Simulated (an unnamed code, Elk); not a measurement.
# Polarisability and absorbance of two-dimensional BiS (model structure), part 2 of 2

A sheet has no bulk dielectric constant, so the results for BiS (model structure) are given per area. The cell was made here by substitution or stacking, whether or not such a phase is known. The cell is first relaxed with the unnamed code.

Elk 11.2.3 (patched build); DFT, LDA, all-electron APW+lo, Dirac cores, scalar-relativistic bands, independent-particle optical response without local fields.

So far: Starting point; Relaxation.

## (3) Ground state

First the ground state: is it a metal or has it a gap?

This step: DFT, LDA, all-electron APW+lo, Dirac cores, scalar-relativistic bands, ground state (Elk 11.2.3 (patched build)).

The cell differs from the one that the last finished run ended in (c 30.243 → 19.392 Å).

Input file elk.in:

```
tasks
  0
  120

xctype
  3

nempty
  14

lorbcnd
  .true.

rgkmax
  7.0

swidth
  0.0018375

maxscl
  100

epsengy
  1e-05

sppath
  './'

avec
  7.408465817144 -0.153482385723 0.000000000000
  0.214062085945 7.406962942386 0.000000000000
  0.000000000000 0.000000000000 36.646272175834

atoms
  2
  'Bi.in'
  2
  0.982200516400 0.982200516400 0.585822452700   0.000 0.000 0.000
  0.462357393600 0.462357393600 0.414177547300   0.000 0.000 0.000
  'S.in'
  2
  0.985331517700 0.985331517700 0.437951315000   0.000 0.000 0.000
  0.459226392300 0.459226392300 0.562048685000   0.000 0.000 0.000

ngridk
  8 8 1

vkloff
  0.5000 0.5000 0.0000
```

Run with:

```
$ OMP_NUM_THREADS=2 elk
```

The program printed:

```text
┌─────────────────────────┐
│ Elk code version 11.2.3 │
└─────────────────────────┘

All units are atomic (Hartree, Bohr, etc.)

┌─────────────────────────────────────────────────┐
│ Ground-state run starting from atomic densities │
└─────────────────────────────────────────────────┘

Lattice vectors :
   7.408465817     -0.1534823857       0.000000000
  0.2140620859       7.406962942       0.000000000
   0.000000000       0.000000000       36.64627218

Reciprocal lattice vectors :
  0.8476013512     -0.2449577711E-01   0.000000000
  0.1756345732E-01  0.8477733297      -0.000000000
  -0.000000000       0.000000000      0.1714549648

Unit cell volume      :    2012.140037
Brillouin zone volume :   0.1232768142

Muffin-tin inner radius fraction :   0.1000000000E-01

Nuclei treated as point charges

Species : 1 (Bi)
 parameters loaded from : Bi.in
 name : bismuth
 nuclear charge    :   -83.00000000
 electronic charge :    83.00000000
 atomic mass :    380947.9285
 muffin-tin radius :    2.800000000
 number of radial points in muffin-tin :    697
 inner part over the whole radius :   0.9976520004E-02
 number on inner part of muffin-tin    :    501
 approximate nuclear radius :   0.1052171418E-03
 number of mesh points to nuclear radius :    264
 atomic positions (lattice), magnetic fields (Cartesian) :
  1 :   0.25992156  0.25992156  0.08582245    0.00000000  0.00000000  0.00000000
  2 :  -0.25992156 -0.25992156 -0.08582245    0.00000000  0.00000000  0.00000000

Species : 2 (S)
 parameters loaded from : S.in
 name : sulphur
 nuclear charge    :   -16.00000000
 electronic charge :    16.00000000
 atomic mass :    58450.91931
 muffin-tin radius :    2.200000000
 number of radial points in muffin-tin :    397
 inner part over the whole radius :   0.9701357800E-02
 number on inner part of muffin-tin    :    277
 approximate nuclear radius :   0.6195814986E-04
 number of mesh points to nuclear radius :    126
 atomic positions (lattice), magnetic fields (Cartesian) :
  1 :   0.26305256  0.26305256 -0.06204868    0.00000000  0.00000000  0.00000000
  2 :  -0.26305256 -0.26305256  0.06204869    0.00000000  0.00000000  0.00000000

Total number of atoms per unit cell :    4
Total muffin-tin volume :    273.1091214
 ratio of muffin-tin to unit cell volume :   0.1357306730

Spin treatment :
 spin-unpolarised

Number of Bravais lattice symmetries :    8
Number of crystal symmetries         :    4
Crystal has inversion symmetry
Real symmetric eigensolver will be used

k-point grid :      8     8     1
k-point offset :   0.5000000000      0.5000000000       0.000000000
k-point set is reduced with full crystal symmetry group
Total number of k-points :       20

Muffin-tin radius times maximum |G+k| :    7.000000000
 using average radius
Maximum |G+k| for APW functions       :    2.800000000
Maximum (1/2)|G+k|²                   :    3.920000000
Maximum |G| for potential and density :    12.00000000
Constant for pseudocharge density :    8
 order of it for each species :   15  15
 order of it for pair densities of each species (exact exchange by exxq0 0: 15) :   12   6
Radial integration step length :    1

G-vector grid sizes :     30    30   140
Number of G-vectors :    58669

Maximum angular momentum used for
 APW functions            :    8
 outer part of muffin-tin :    6
 inner part of muffin-tin :    2

Total nuclear charge    :   -198.0000000
Total core charge       :    156.0000000
Total valence charge    :    42.00000000
Total excess charge     :    0.000000000
Total electronic charge :    198.0000000

Effective Wigner radius, rₛ :    1.343697372

Number of empty states         :     56
Total number of valence states :     78
Total number of core states    :    156

Conduction state local-orbitals added automatically
Third-order local-orbitals added for an l without core states : F
Total number of local-orbitals :    236

Exchange-correlation functional :      3     0     0
 Perdew-Wang/Ceperley-Alder, Phys. Rev. B 45, 13244 (1992)
 gradient requirement :    0
 local density approximation (LDA)

Smearing type :    3
 Fermi-Dirac
Smearing width :   0.1837500000E-02
Effective electronic temperature (K) :    580.2366081

Mixing type :    3
 Broyden mixing, J. Phys. A: Math. Gen. 17, L317 (1984)

Kohn-Sham potential initialised from atomic data

┌──────────────────────────────┐
│ Self-consistent loop started │
└──────────────────────────────┘

┌─────────────────┐
│ Loop number : 1 │
└─────────────────┘

Energies :
 Fermi                       :    -0.87098745659986E-01
 sum of occupied eigenvalues :     -27241.159427423
 electron kinetic            :      51246.142195108
 core electron kinetic       :      50922.701465216
 Coulomb                     :     -94360.055855959
 Coulomb potential           :     -77384.474328869
 nuclear-nuclear             :      3697.3470841013
 electron-nuclear            :     -118746.11876309
 Hartree                     :      20688.715823034
 Madelung                    :     -55667.818691525
 xc potential                :     -1102.8272936626
 exchange                    :     -803.12039700289
 correlation                 :     -19.972864168636
 electron entropic           :    -0.51363603082679E-03
 total energy                :     -43937.007435659

Density of states at Fermi energy :    46.53990899
 (states/Hartree/unit cell)

Estimated indirect band gap :   0.1077674648E-01
 from k-point 6 to k-point 16
Estimated direct band gap   :   0.2219703377E-01
 at k-point 4

Charges :
 core                        :    156.0000000
 valence                     :    42.00000000
 interstitial                :    6.618631226
 muffin-tins (core leakage)
  species : 1 (Bi)
   atom 1                    :    80.92486043     (  0.7017639694E-03)
   atom 2                    :    80.92486043     (  0.7017639694E-03)
  species : 2 (S)
   atom 1                    :    14.76582396     (  0.6335876509E-04)
   atom 2                    :    14.76582396     (  0.6335876509E-04)
 total in muffin-tins        :    191.3813688
 total calculated charge     :    197.9980450
 total charge                :    198.0000000
 error                       :   0.1955012507E-02

┌─────────────────┐
│ Loop number : 2 │
└─────────────────┘

Energies :
 Fermi                       :    -0.86036276584723E-01
 sum of occupied eigenvalues :     -27241.060750451
 electron kinetic            :      51244.851976827
 core electron kinetic       :      50921.813963757
 Coulomb                     :     -94360.120900206
 Coulomb potential           :     -77384.698972869
 nuclear-nuclear             :      3697.3470841013
 electron-nuclear            :     -118746.02182764
 Hartree                     :      20688.553843333
 Madelung                    :     -55667.771413772
 xc potential                :     -1101.2137544085
 exchange                    :     -803.11857396684
 correlation                 :     -19.972668532349
 electron entropic           :    -0.51053763745103E-03
 total energy                :     -43938.360676416

Density of states at Fermi energy :    46.36790210
 (states/Hartree/unit cell)

Estimated indirect band gap :   0.1058464860E-01
 from k-point 6 to k-point 16
Estimated direct band gap   :   0.2211018752E-01
 at k-point 4

Charges :
 core                        :    156.0000000
 valence                     :    42.00000000
 interstitial                :    6.625458328
 muffin-tins (core leakage)
  species : 1 (Bi)
   atom 1                    :    80.93007101     (  0.7011311757E-03)
   atom 2                    :    80.93007101     (  0.7011311757E-03)
  species : 2 (S)
   atom 1                    :    14.75719983     (  0.6341183515E-04)
   atom 2                    :    14.75719983     (  0.6341183515E-04)
 total in muffin-tins        :    191.3745417
 total calculated charge     :    197.9980484
 total charge                :    198.0000000
 error                       :   0.1951630103E-02

RMS change in Kohn-Sham potential (target) :   0.1373722312     (  0.1000000000E-05)
Absolute change in total energy (target)   :    1.353240757     (  0.1000000000E-04)

[... 12 loops left out ...]

┌──────────────────┐
│ Loop number : 15 │
└──────────────────┘

Energies :
 Fermi                       :    -0.20068201703168E-01
 sum of occupied eigenvalues :     -27232.244619308
 electron kinetic            :      51249.320208307
 core electron kinetic       :      50924.051969416
 Coulomb                     :     -94362.376286306
 Coulomb potential           :     -77389.047349383
 nuclear-nuclear             :      3697.3470841013
 electron-nuclear            :     -118746.12374868
 Hartree                     :      20686.400378278
 Madelung                    :     -55667.852611614
 xc potential                :     -1092.5174782320
 exchange                    :     -803.07456809270
 correlation                 :     -19.966977498214
 electron entropic           :    -0.54630118368133E-03
 total energy                :     -43936.098169891

Density of states at Fermi energy :    50.77143166
 (states/Hartree/unit cell)

Estimated indirect band gap :   0.5352864620E-02
 from k-point 6 to k-point 16
Estimated direct band gap   :   0.2126868841E-01
 at k-point 4

Charges :
 core                        :    156.0000000
 valence                     :    42.00000000
 interstitial                :    6.832084484
 muffin-tins (core leakage)
  species : 1 (Bi)
   atom 1                    :    81.13364489     (  0.6726815256E-03)
   atom 2                    :    81.13364489     (  0.6726815256E-03)
  species : 2 (S)
   atom 1                    :    14.45031287     (  0.6312601355E-04)
   atom 2                    :    14.45031287     (  0.6312601355E-04)
 total in muffin-tins        :    191.1679155
 total calculated charge     :    197.9981881
 total charge                :    198.0000000
 error                       :   0.1811880954E-02

RMS change in Kohn-Sham potential (target) :   0.7921617600E-07 (  0.1000000000E-05)
Absolute change in total energy (target)   :   0.2180138836E-05 (  0.1000000000E-04)

Convergence targets achieved

┌──────────────────┐
│ Loop number : 16 │
└──────────────────┘

Energies :
 Fermi                       :    -0.20068136574025E-01
 sum of occupied eigenvalues :     -27232.244608456
 electron kinetic            :      51249.320220536
 core electron kinetic       :      50924.051979771
 Coulomb                     :     -94362.376288070
 Coulomb potential           :     -77389.047354915
 nuclear-nuclear             :      3697.3470841013
 electron-nuclear            :     -118746.12374683
 Hartree                     :      20686.400374657
 Madelung                    :     -55667.852610613
 xc potential                :     -1092.5174740773
 exchange                    :     -803.07456810934
 correlation                 :     -19.966977498110
 electron entropic           :    -0.54630113114849E-03
 total energy                :     -43936.098159443

Density of states at Fermi energy :    50.77142676
 (states/Hartree/unit cell)

Estimated indirect band gap :   0.5352864472E-02
 from k-point 6 to k-point 16
Estimated direct band gap   :   0.2126869432E-01
 at k-point 4

Charges :
 core                        :    156.0000000
 valence                     :    42.00000000
 interstitial                :    6.832084417
 muffin-tins (core leakage)
  species : 1 (Bi)
   atom 1                    :    81.13364495     (  0.6726815230E-03)
   atom 2                    :    81.13364495     (  0.6726815230E-03)
  species : 2 (S)
   atom 1                    :    14.45031284     (  0.6312600952E-04)
   atom 2                    :    14.45031284     (  0.6312600952E-04)
 total in muffin-tins        :    191.1679156
 total calculated charge     :    197.9981881
 total charge                :    198.0000000
 error                       :   0.1811880969E-02

┌──────────────────────────────┐
│ Self-consistent loop stopped │
└──────────────────────────────┘

Warning : core states of species 1 leak from the muffin-tin :   0.6726815230E-03

Wrote STATE.OUT
```

This step gave:

| Quantity | Value |
| --- | --- |
| total energy | -43936 Ha |
| Fermi energy | -0.5461 eV |
| DOS at the Fermi level | 1.866 states/eV/cell |

There are states at the Fermi level within the smearing, so the occupations stay smeared and the carriers get a Drude term.

## (4) Independent particles

The spectrum is a sum over vertical transitions between filled and empty bands at the fixed density, so many empty bands are needed.

This step: DFT, LDA, all-electron APW+lo, Dirac cores, scalar-relativistic bands, independent-particle optical response without local fields (Elk 11.2.3 (patched build)).

Edit elk.in of step 3 so:

```diff
@@ -1,4 +1,10 @@
 tasks
-  0
-  120
+  121
+
+optcomp
+  1 1
+  3 3
+
+intraband
+  .true.
 
@@ -17,9 +23,7 @@
 swidth
-  0.0018375
+  0.0110248
 
-maxscl
-  100
-
-epsengy
-  1e-05
+wplot
+  400 100 0
+  0.0 0.73499
```

Run with:

```
$ OMP_NUM_THREADS=2 elk
```

The program printed:

```text
┌─────────────────────────────────┐
│ Elk code version 11.2.3 started │
└─────────────────────────────────┘

┌────────────────────┐
│ Current task : 121 │
└────────────────────┘

Info(findsymcrys): atomic basis shift (lattice) :
  0.2777210450      0.2777210450      0.5000000000
See GEOMETRY.OUT for new atomic positions

Info(dielectric):
 dielectric tensor written to EPSILON_ij.OUT
 optical conductivity written to SIGMA_ij.OUT
 plasma frequency written to PLASMA_ij.OUT
 for components
  i = 1, j = 1
  i = 3, j = 3

┌──────────────────┐
│ Elk code stopped │
└──────────────────┘
```

The absorbance of the free sheet, E ∥ x has structure finer than the step of the table below, so its rows give means over 1 eV, whole bins alone (the curve runs from 0.300 to 18.3 eV). Peaks (eV: height): 3.3: 14.5, 6.0: 9.40, 8.6: 8.70.

Sum at mesh points, not converged in k. Table of absorbance of the free sheet, E ∥ x by photon energy; means over each step:

| photon energy (eV) | absorbance of the free sheet, E ∥ x (%) |
| --- | --- |
| 1 | 10.7 |
| 2 | 10.1 |
| 3 | 13.6 |
| 4 | 12.4 |
| 5 | 7.67 |
| 6 | 8.96 |
| 7 | 7.72 |
| 8 | 7.35 |
| 9 | 7.65 |
| 10 | 6.03 |
| 11 | 4.82 |
| 12 | 4.70 |
| 13 | 4.15 |
| 14 | 3.49 |
| 15 | 2.51 |
| 16 | 2.26 |
| 17 | 1.92 |

Sum at mesh points, not converged in k. The Im polarisability per area, E ∥ x by photon energy; read off at these points:

photon energy (eV), Im polarisability per area, E ∥ x (Å) and a bar:
```
     0.50       39.8 ##############################
     1.00       19.6 ###############
     1.50       12.0 #########
     2.00        8.7 ######
     2.50        8.1 ######
     2.70        8.7 ######
     3.00        8.4 ######
     3.50        7.4 #####
     4.00        5.8 ####
     4.50        3.5 ###
     5.00        2.4 ##
     5.50        2.5 ##
     6.00        2.7 ##
     6.50        2.3 ##
     7.00        1.9 #
     7.50        1.5 #
     8.00        1.5 #
     8.50        1.8 #
     9.00        1.4 #
     9.50        1.3 #
    10.00        1.0 #
    10.50        0.8 #
    11.00        0.7 
    11.50        0.6 
    12.00        0.7 
    12.50        0.6 
    13.00        0.5 
    13.50        0.5 
    14.00        0.4 
    14.50        0.3 
    15.00        0.3 
    15.50        0.2 
    16.00        0.2 
    16.50        0.2 
    17.00        0.2 
    17.50        0.2 
    18.00        0.1
```

## (5) What came out

**Reading.** At this level (LDA, independent particles) the BiS sheet is metallic or nearly so and absorbs 9.8 % of green light at normal incidence. The carriers' damping of 0.3 eV is typed, not computed; it shapes the response at the lowest energies. Spin-orbit coupling is left out although heavy atoms are present. The curves end at 18 eV, about where the summed bands run out. In the base run the cell is 19.4 Å high, and the in-plane polarisability is (ε − 1) times that height over 4π; a run in another cell uses its own height. The sum runs over mesh points 0.20 Å⁻¹ apart with no interpolation, so peaks are partly noise of the mesh, and the Drude plasma energy, a sum over the Fermi surface, isn't converged. Besides steps told in other documents, this task had 1 step that ran out of time and 1 run with a known fault of program or setting; those not told in a step above aren't shown.

[Machine, clock and banner lines and Python warnings are left out of the logs.]

[Logs are printed without paths, hosts, clocks, repeated set-up lines and the standing remarks that a program may print on its own settings, such as how far it seeks lower states.]

[Hosts, paths, dates, database ids (printed as entryN), source tags and the programs' standing remarks are cut or masked in the printed files.]
